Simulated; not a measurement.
## CoO (R-3m): from the cell to its phonons

It takes space group R-3m (No. 166, trigonal). The conventional cell has a = 3.056 Å, b = 3.056 Å, c = 7.408 Å, α = 90.00°, β = 90.00°, γ = 120.00°. Nearest to Co lie 6 O at 2.15 Å. O has 6 Co at 2.15 Å nearest. Farther neighbours and most contacts between anions are not listed.

```yaml
method: DFT PBE+U, scalar-relativistic, plane waves, PAW
program: unnamed code
settings_of_one_run: cutoff 420 eV, 12×12×12 k-mesh, Gaussian occupations, smearing width 0.02 eV, collinear spin, U eff Co: 3.32 eV, Hubbard terms Co d U_eff 3.32 eV, starting moments -2.8 2.8 0 0 μB
cost: 2 runs, 10 min in all on 4 threads of Arm Neoverse V1, shared host (the runs of this entry)
notes: The run is spin-polarised, with a total moment of 0.00 μB a cell (absolute 5.50). The program’s warnings: magnetic order settling ended and stability check not made. The magnetic order is imposed (antiferromagnetic, q = (0.5, 0.5, 0.5), in the reciprocal basis of the primitive cell) and the runs use its cell of 4 atoms, a multiple of the chemical cell, so that Γ here also holds zone-boundary modes of the chemical cell; it can lower the symmetry of the database entry. The magnetic state is the one that the run reached from its starting moments; a lower one was not ruled out. With the macroscopic field of the longitudinal modes the top of the zone-centre spectrum lies at 516 cm⁻¹, against 491 cm⁻¹ without it. These are harmonic frequencies at zero temperature: anharmonic shifts, linewidths and thermal expansion are left out.
space_group_within_0p01_a: R-3m
volume_per_atom: 9.99 Å³
gap_on_the_k_mesh: 2.17 eV
highest_optical_mode_at_the_zone_centre_no_lo_to_term: 491 cm⁻¹
top_of_the_zone_centre_spectrum_with_the_field: 516 cm⁻¹
lowest_optical_zone_centre_mode: 178 cm⁻¹
mean_high_frequency_dielectric_constant: 6.20
mean_static_dielectric_constant: 17.4
largest_born_charge_third_of_the_trace: 2.31 e
imaginary_modes_at_gamma_the_only_wavevector_solved: none
net_magnetic_moment_of_the_cell_as_run: 0 μB
```

No mode at the zone centre of the cell as run is imaginary. Without the field, the optical modes at Γ span 178 to 491 cm⁻¹.

[Logs are printed without paths, hosts, clocks, repeated set-up lines and the standing remarks that a program may print on its own settings, such as how far it seeks lower states.]

[Hosts, paths, dates, database ids (printed as entryN), source tags and the programs' standing remarks are cut or masked in the printed files.]
